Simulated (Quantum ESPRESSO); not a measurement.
**Moments of EuNbNO2 from a parallel start**

Wanted: the size of the moments of EuNbNO2 in the parallel state.

Method: PBE with U = 6 eV on Eu f (atomic projectors); plane waves with SSSP 1.3 efficiency PBE potentials, no spin-orbit coupling, in Quantum ESPRESSO 7.5.

### 1. The structure

The structure is tetragonal, space group P4/mmm (No. 123). The conventional cell has a = 4.054 Å, b = 4.054 Å, c = 4.105 Å, α = 90.00°, β = 90.00°, γ = 90.00°. Nearest to Eu lie 4 N at 2.87 Å and 8 O at 2.88 Å. Nearest to Nb lie 4 O at 2.03 Å and 2 N at 2.05 Å. N has 2 Nb at 2.05 Å and 4 Eu at 2.87 Å nearest. Nearest to O lie 2 Nb at 2.03 Å and 4 Eu at 2.88 Å. Farther neighbours and most contacts between anions are not listed.

The cell comes from Materials Project 2023-11-01, a database of computed structures, and need not be the stable phase.

### 2. Start 1: ferro +

The signs are those of the starting moments on the seeded atoms, the atoms that are given a moment.

ASE passes magmoms on as starting_magnetization. pw.x reads values of 1 or more as Bohr magnetons; where all are smaller, it reads them as fractions of the valence charge.

pw.py reads:

```python
from ase import Atoms
from ase.calculators.espresso import Espresso, EspressoProfile

atoms = Atoms(['Eu', 'Nb', 'N', 'O', 'O'],
    cell=[[4.054276, 0.0, 0.0],
         [0.0, 4.054276, 0.0],
         [0.0, 0.0, 4.105144]],
    scaled_positions=[[0.0, 0.0, 0.0],
         [0.5, 0.5, 0.5],
         [0.5, 0.5, 0.0],
         [0.5, 0.0, 0.5],
         [0.0, 0.5, 0.5]],
    pbc=True,
    magmoms=[7.0, 0.0, 0.0, 0.0, 0.0])
input_data = {
    'control': {'calculation': 'scf', 'prefix': 'pwscf', 'outdir': './tmp', 'disk_io': 'nowf'},
    'system': {'ecutwfc': 60.0, 'ecutrho': 480.0, 'nbnd': 36, 'occupations': 'smearing', 'smearing': 'fd', 'degauss': 0.00999582, 'nspin': 2},
    'electrons': {'conv_thr': 1e-08, 'electron_maxstep': 150, 'mixing_beta': 0.3},
}
atoms.calc = Espresso(
    profile=EspressoProfile(command='mpirun -n 2 pw.x -nk 2', pseudo_dir='pseudo'),
    pseudopotentials={'Eu': 'Eu.paw.z_17.atompaw.wentzcovitch.v1.2.upf', 'Nb': 'Nb.pbe-spn-kjpaw_psl.0.3.0.UPF', 'N': 'N.pbe-n-radius_5.UPF', 'O': 'O.pbe-n-kjpaw_psl.0.1.UPF'},
    input_data=input_data,
    kpts=(6, 6, 6),
    koffset=(0, 0, 0),
    additional_cards=['HUBBARD {atomic}', 'U Eu-4f 6.0000'])
energy = atoms.get_potential_energy(force_consistent=True)
print(f'free energy: {energy:.6f} eV')
print('site moments (muB):', atoms.get_magnetic_moments().round(3))
```

espresso.pwi reads:

```
&CONTROL
   calculation      = 'scf'
   outdir           = './tmp'
   prefix           = 'pwscf'
   disk_io          = 'nowf'
   pseudo_dir       = 'pseudo'
/
&SYSTEM
   nbnd             = 36
   ecutwfc          = 60.0
   ecutrho          = 480.0
   occupations      = 'smearing'
   degauss          = 0.00999582
   smearing         = 'fd'
   nspin            = 2
   starting_magnetization(1) = 7.0
   starting_magnetization(2) = 0.0
   starting_magnetization(3) = 0.0
   starting_magnetization(4) = 0.0
   ntyp             = 4
   nat              = 5
   ibrav            = 0
/
&ELECTRONS
   electron_maxstep = 150
   conv_thr         = 1e-08
   mixing_beta      = 0.3
/
&IONS
/
&CELL
/
&FCP
/
&RISM
/
ATOMIC_SPECIES
Eu  151.964 Eu.paw.z_17.atompaw.wentzcovitch.v1.2.upf
Nb  92.90637 Nb.pbe-spn-kjpaw_psl.0.3.0.UPF
N  14.007 N.pbe-n-radius_5.UPF
O  15.999 O.pbe-n-kjpaw_psl.0.1.UPF

K_POINTS automatic
6 6 6  0 0 0

CELL_PARAMETERS angstrom
4.05427600000000 0.00000000000000 0.00000000000000
0.00000000000000 4.05427600000000 0.00000000000000
0.00000000000000 0.00000000000000 4.10514400000000

ATOMIC_POSITIONS angstrom
Eu  0.0000000000 0.0000000000 0.0000000000  
Nb  2.0271380000 2.0271380000 2.0525720000  
N  2.0271380000 2.0271380000 0.0000000000  
O  2.0271380000 0.0000000000 2.0525720000  
O  0.0000000000 2.0271380000 2.0525720000  

HUBBARD {atomic}
U Eu-4f 6.0000
```

Launch:

```
OMP_NUM_THREADS=1 python3 pw.py > pw.log
```

The program printed:

```text
AssertionError: ((2, 0), 40)
(pw.x finished, but the reader of ASE stopped at the Hubbard occupations in its output; the numbers below come from pw.x itself.)

--- espresso.pwo ---
Program PWSCF v.7.5 starts

Warning: card &CELL ignored
Warning: card &FCP ignored
Warning: card &RISM ignored

     file Eu.paw.z_17.atompaw.wentzcovitch.v1.2.upf: wavefunction(s)  6S 0P 5D 0D 4F 0F renormalized
     file Nb.pbe-spn-kjpaw_psl.0.3.0.UPF: wavefunction(s)  4S 4P renormalized
     file O.pbe-n-kjpaw_psl.0.1.UPF: wavefunction(s)  2P renormalized
     Message from routine setup:
     using ibrav=0 with symmetry is DISCOURAGED, use correct ibrav instead

     K-points division:     npool     =       2
     Subspace diagonalization in iterative solution of the eigenvalue problem:

     G-vector sticks info
     --------------------
     sticks:   dense  smooth     PW     G-vecs:    dense   smooth      PW
     Sum        2241    1117    341                80927    28547    4665

     Using Slab Decomposition

     bravais-lattice index     =            0
     lattice parameter (alat)  =       7.6615  a.u.
     unit-cell volume          =     455.3566 (a.u.)^3
     number of atoms/cell      =            5
     number of atomic types    =            4
     number of electrons       =        47.00
     number of Kohn-Sham states=           36
     kinetic-energy cutoff     =      60.0000  Ry
     charge density cutoff     =     480.0000  Ry
     scf convergence threshold =      1.0E-08
     mixing beta               =       0.3000
     number of iterations used =            8  plain     mixing
     Exchange-correlation= SLA  PW   PBX  PBC
                           (   1   4   3   4   0   0   0)
     Hubbard projectors: atomic
     Hubbard parameters of DFT+U (Dudarev formulation) in eV:
     U(Eu-4f) =  6.0000

     Internal variables: lda_plus_u =T, lda_plus_u_kind = 0

     Internal variables: orbital_resolved =F, hub_pot_fix =F, apply_U = F

     celldm(1)=   7.661471  celldm(2)=   0.000000  celldm(3)=   0.000000
     celldm(4)=   0.000000  celldm(5)=   0.000000  celldm(6)=   0.000000

     crystal axes: (cart. coord. in units of alat)
               a(1) = (   1.000000   0.000000   0.000000 )
               a(2) = (   0.000000   1.000000   0.000000 )
               a(3) = (   0.000000   0.000000   1.012547 )

     reciprocal axes: (cart. coord. in units 2 pi/alat)
               b(1) = (  1.000000  0.000000  0.000000 )
               b(2) = (  0.000000  1.000000  0.000000 )
               b(3) = (  0.000000  0.000000  0.987609 )

     PseudoPot. # 1 for Eu read from file:
     Eu.paw.z_17.atompaw.wentzcovitch.v1.2.upf
     Pseudo is Projector augmented-wave + core cor, Zval = 17.0
     Generated using ATOMPAW code
     Shape of augmentation charge: BESSEL
     Using radial grid of 1109 points,  8 beta functions with:
                l(1) =   0
                l(2) =   0
                l(3) =   1
                l(4) =   1
                l(5) =   2
                l(6) =   2
                l(7) =   3
                l(8) =   3
     Q(r) pseudized with 0 coefficients

     PseudoPot. # 2 for Nb read from file:
     Nb.pbe-spn-kjpaw_psl.0.3.0.UPF
     Pseudo is Projector augmented-wave + core cor, Zval = 13.0
     Generated using "atomic" code by A. Dal Corso  v.5.0.99 svn rev. 10869
     Shape of augmentation charge: PSQ
     Using radial grid of 1227 points,  6 beta functions with:
                l(1) =   0
                l(2) =   0
                l(3) =   1
                l(4) =   1
                l(5) =   2
                l(6) =   2
     Q(r) pseudized with 0 coefficients

     PseudoPot. # 3 for N  read from file:
     N.pbe-n-radius_5.UPF
     Pseudo is Ultrasoft + core correction, Zval =  5.0
     Generated using "atomic" code by A. Dal Corso  v.5.1
     Using radial grid of 1085 points,  4 beta functions with:
                l(1) =   0
                l(2) =   0
                l(3) =   1
                l(4) =   1
     Q(r) pseudized with 0 coefficients

     PseudoPot. # 4 for O  read from file:
     O.pbe-n-kjpaw_psl.0.1.UPF
     Pseudo is Projector augmented-wave + core cor, Zval =  6.0
     Generated using "atomic" code by A. Dal Corso  v.5.0.99 svn rev. 10869
     Shape of augmentation charge: BESSEL
     Using radial grid of 1095 points,  4 beta functions with:
                l(1) =   0
                l(2) =   0
                l(3) =   1
                l(4) =   1
     Q(r) pseudized with 0 coefficients

     atomic species   valence    mass     pseudopotential
     Eu               17.00   151.96400     Eu( 1.00)
     Nb               13.00    92.90637     Nb( 1.00)
     N                 5.00    14.00700     N ( 1.00)
     O                 6.00    15.99900     O ( 1.00)

     Starting magnetic structure
     atomic species   magnetization
     Eu              0.412
     Nb              0.000
     N               0.000
     O               0.000

     16 Sym. Ops., with inversion, found

   Cartesian axes

     site n.     atom                  positions (alat units)
         1        Eu     tau(   1) = (   0.0000000   0.0000000   0.0000000  )
         2        Nb     tau(   2) = (   0.5000000   0.5000000   0.5062734  )
         3        N      tau(   3) = (   0.5000000   0.5000000   0.0000000  )
         4        O      tau(   4) = (   0.5000000   0.0000000   0.5062734  )
         5        O      tau(   5) = (   0.0000000   0.5000000   0.5062734  )

     number of k points=    40  Fermi-Dirac smearing, width (Ry)=  0.0100
                       cart. coord. in units 2pi/alat
        k(    1) = (   0.0000000   0.0000000   0.0000000), wk =   0.0046296
        k(    2) = (   0.0000000   0.0000000   0.1646015), wk =   0.0092593
        k(    3) = (   0.0000000   0.0000000   0.3292029), wk =   0.0092593
        k(    4) = (   0.0000000   0.0000000  -0.4938044), wk =   0.0046296
        k(    5) = (   0.0000000   0.1666667   0.0000000), wk =   0.0185185
        [... 35 further k-points ...]

     Dense  grid:    80927 G-vectors     FFT dimensions: (  54,  54,  60)

     Smooth grid:    28547 G-vectors     FFT dimensions: (  40,  40,  40)

     Check: negative core charge=   -0.000002
     Generating pointlists ...
     new r_m :   0.2917 (alat units)  2.2347 (a.u.) for type    1
     new r_m :   0.2063 (alat units)  1.5802 (a.u.) for type    2
     new r_m :   0.2088 (alat units)  1.6000 (a.u.) for type    3
     new r_m :   0.2063 (alat units)  1.5802 (a.u.) for type    4

     Initial potential from superposition of free atoms

     starting charge      46.9931, renormalised to      47.0000

     STARTING HUBBARD OCCUPATIONS:

     =================== HUBBARD OCCUPATIONS ===================
     ------------------------ ATOM    1 ------------------------
     Tr[ns(  1)] (up, down, total) =   6.00000  0.00000  6.00000
     Atomic magnetic moment for atom   1 =   6.00000
     [... lines left out ...]
     Number of occupied Hubbard levels =    6.0000

     Atomic wfc used for Hubbard projectors are NOT orthogonalized

     Starting wfcs are   54 randomized atomic wfcs
     Checking if some PAW data can be deallocated...

     Self-consistent Calculation

     iteration #  1     ecut=    60.00 Ry     beta= 0.30
     Davidson diagonalization with overlap
     ethr =  1.00E-02,  avg # of iterations =  2.0

     =================== HUBBARD OCCUPATIONS ===================
     ------------------------ ATOM    1 ------------------------
     Tr[ns(  1)] (up, down, total) =   7.00081  0.01728  7.01809
     Atomic magnetic moment for atom   1 =   6.98353
     [... lines left out ...]
     Number of occupied Hubbard levels =    7.0181

     total energy              =   -1080.21546374 Ry
     estimated scf accuracy    <       2.83710704 Ry

     total magnetization       =     7.00 Bohr mag/cell
     absolute magnetization    =     7.22 Bohr mag/cell

     iteration #  2     ecut=    60.00 Ry     beta= 0.30
     Davidson diagonalization with overlap
     ethr =  6.04E-03,  avg # of iterations =  2.5

     total energy              =   -1080.71499992 Ry
     estimated scf accuracy    <       0.17425552 Ry

     total magnetization       =     6.99 Bohr mag/cell
     absolute magnetization    =     7.25 Bohr mag/cell

     iteration #  3     ecut=    60.00 Ry     beta= 0.30
     Davidson diagonalization with overlap
     ethr =  3.71E-04,  avg # of iterations =  7.7

     total energy              =   -1080.77227419 Ry
     estimated scf accuracy    <       0.09151607 Ry

     total magnetization       =     6.83 Bohr mag/cell
     absolute magnetization    =     7.04 Bohr mag/cell

     [... further iterations left out ...]

     iteration # 12     ecut=    60.00 Ry     beta= 0.30
     Davidson diagonalization with overlap
     ethr =  5.95E-10,  avg # of iterations =  3.8

     total energy              =   -1080.81508693 Ry
     estimated scf accuracy    <       0.00000026 Ry

     total magnetization       =     6.92 Bohr mag/cell
     absolute magnetization    =     7.08 Bohr mag/cell

     iteration # 13     ecut=    60.00 Ry     beta= 0.30
     Davidson diagonalization with overlap
     ethr =  5.46E-10,  avg # of iterations =  2.0

     total energy              =   -1080.81508701 Ry
     estimated scf accuracy    <       0.00000001 Ry

     total magnetization       =     6.92 Bohr mag/cell
     absolute magnetization    =     7.08 Bohr mag/cell

     iteration # 14     ecut=    60.00 Ry     beta= 0.30
     Davidson diagonalization with overlap
     ethr =  3.05E-11,  avg # of iterations =  4.6

     total energy              =   -1080.81508701 Ry
     estimated scf accuracy    <       0.00000003 Ry

     total magnetization       =     6.92 Bohr mag/cell
     absolute magnetization    =     7.08 Bohr mag/cell

     iteration # 15     ecut=    60.00 Ry     beta= 0.30
     Davidson diagonalization with overlap
     ethr =  3.05E-11,  avg # of iterations =  2.8

     Magnetic moment per site  (integrated on atomic sphere of radius R)
     atom   1 (R=0.292)  charge= 14.4379  magn=  6.7953
     atom   2 (R=0.206)  charge=  8.1878  magn=  0.0136
     atom   3 (R=0.209)  charge=  4.4212  magn= -0.0450
     atom   4 (R=0.206)  charge=  5.5916  magn= -0.0147
     atom   5 (R=0.206)  charge=  5.5916  magn= -0.0147

     End of self-consistent calculation

     =================== HUBBARD OCCUPATIONS ===================
     ------------------------ ATOM    1 ------------------------
     Tr[ns(  1)] (up, down, total) =   6.89415  0.01905  6.91320
     Atomic magnetic moment for atom   1 =   6.87510
     [... lines left out ...]
     Number of occupied Hubbard levels =    6.9132

     [... lines left out ...]
     the Fermi energy is    13.1545 ev

!    total energy              =   -1080.81508701 Ry
     estimated scf accuracy    <          5.5E-10 Ry
     smearing contrib. (-TS)   =      -0.00411894 Ry
     internal energy E=F+TS    =   -1080.81096807 Ry

     The total energy is F=E-TS. E is the sum of the following terms:
     one-electron contribution =     -93.48004088 Ry
     hartree contribution      =      82.04399107 Ry
     xc contribution           =     -70.68518525 Ry
     ewald contribution        =    -314.51061587 Ry
     Hubbard energy            =       0.02700851 Ry
     one-center paw contrib.   =    -684.20612565 Ry

     total magnetization       =     6.92 Bohr mag/cell
     absolute magnetization    =     7.08 Bohr mag/cell

     convergence has been achieved in  15 iterations

=------------------------------------------------------------------------------=
   JOB DONE.
=------------------------------------------------------------------------------=
```

It took 2.2 min on 2 MPI ranks of Intel Xeon Platinum 8488C (Sapphire Rapids), shared host; peak memory 1.3 GiB.

Spin moment in the atom's sphere by atom:

| atom | spin moment in the atom's sphere (μB) |
| --- | --- |
| Eu1 | 6.80 |
| Nb2 | 0.01 |
| N3 | -0.04 |
| O4 | -0.01 |
| O5 | -0.01 |

Read from the output:

* smearing term TS: 0.05604 eV
* magnetization: 6.924 μB
* absolute magnetization: 7.08 μB
* final state: ferromagnetic

(Continued in part 2 of 2.)

[Logs and program files are shortened in this print: banners, set-up blocks, solver, clock and traceback lines can be left out without a mark of their own.]

[Logs are printed without paths, hosts, clocks, repeated set-up lines and the standing remarks that a program may print on its own settings, such as how far it seeks lower states.]

[Hosts, paths, dates, database ids (printed as entryN), source tags and the programs' standing remarks are cut or masked in the printed files.]

[Where a cell is said to come from a database of computed structures, the database is the Materials Project.]
